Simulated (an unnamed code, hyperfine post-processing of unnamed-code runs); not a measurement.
# A contact shift by hand: 7Li in LiCrSi2O6

A spin-polarised calculation (DFT, PBEsol+U, plane-wave PAW, default files (PAW set soft_2), collinear spin, scalar-relativistic; the unnamed code) with all Cr moments parallel (S = 1.5 each) puts a spin density ρ↑ − ρ↓ of 0.02171 e/Å³, counted along the moments, at one Li nucleus (3 Cr through links of 95° (6)). Take g = 2, spin-only moments and Θ = 0 K (a pure Curie law); γ/2π of 7Li is 16.5483 MHz/T.

**Task.** Find the contact field, the hyperfine constant and the contact shift at 320 K and 380 K, supposing that the crystal is a paramagnet with these local moments at both.

1. A spin density ρ_s carries a moment density μB ρ_s, and the contact field is B_c = (2μ₀/3) μB ρ_s. For 1 e/Å³ that is 7.769 T, so B_c = 0.1687 T.

2. With H = A S·I summed over the ions, A = γB_c/(2πS) = 16.5483 × 0.1687 / 1.5 = 1.86 MHz.

3. In a field B0 the paramagnet reaches only a fraction of saturation, M/M_sat = g μB (S + 1) B0 / [3 k_B (T − Θ)]. At 320 K this is 3.4985e-03 per tesla, or 3.29 % at 9.4 T.

4. The shift is that fraction of B_c over B0, so B0 drops out: δ = 0.1687 × 3.4985e-03 × 10⁶ = 590 ppm at 320 K.

5. At 380 K it scales by (320 − Θ)/(380 − Θ) = 0.842, to 497 ppm.

6. The sign says that the spin at the nucleus is parallel to the Cr moments, as where half-filled orbitals delocalise onto the site. Over this level and the 2 others of the session's ladder with the same moment and an open gap (any hybrids aside), the field runs from 0.162 to 0.193 T. Orbital and pseudocontact parts are not included.

Run time: 13 s on 8 threads of Arm Neoverse V1, shared host (unnamed code, SCF and fields at the nuclei, PBEsol+U, spin-polarised, LiCrSi2O6, 20 atoms, k-mesh 4×4×4, cutoff 420 eV).

[Hosts, paths, dates, database ids (printed as entryN), source tags and the programs' standing remarks are cut or masked in the printed files.]
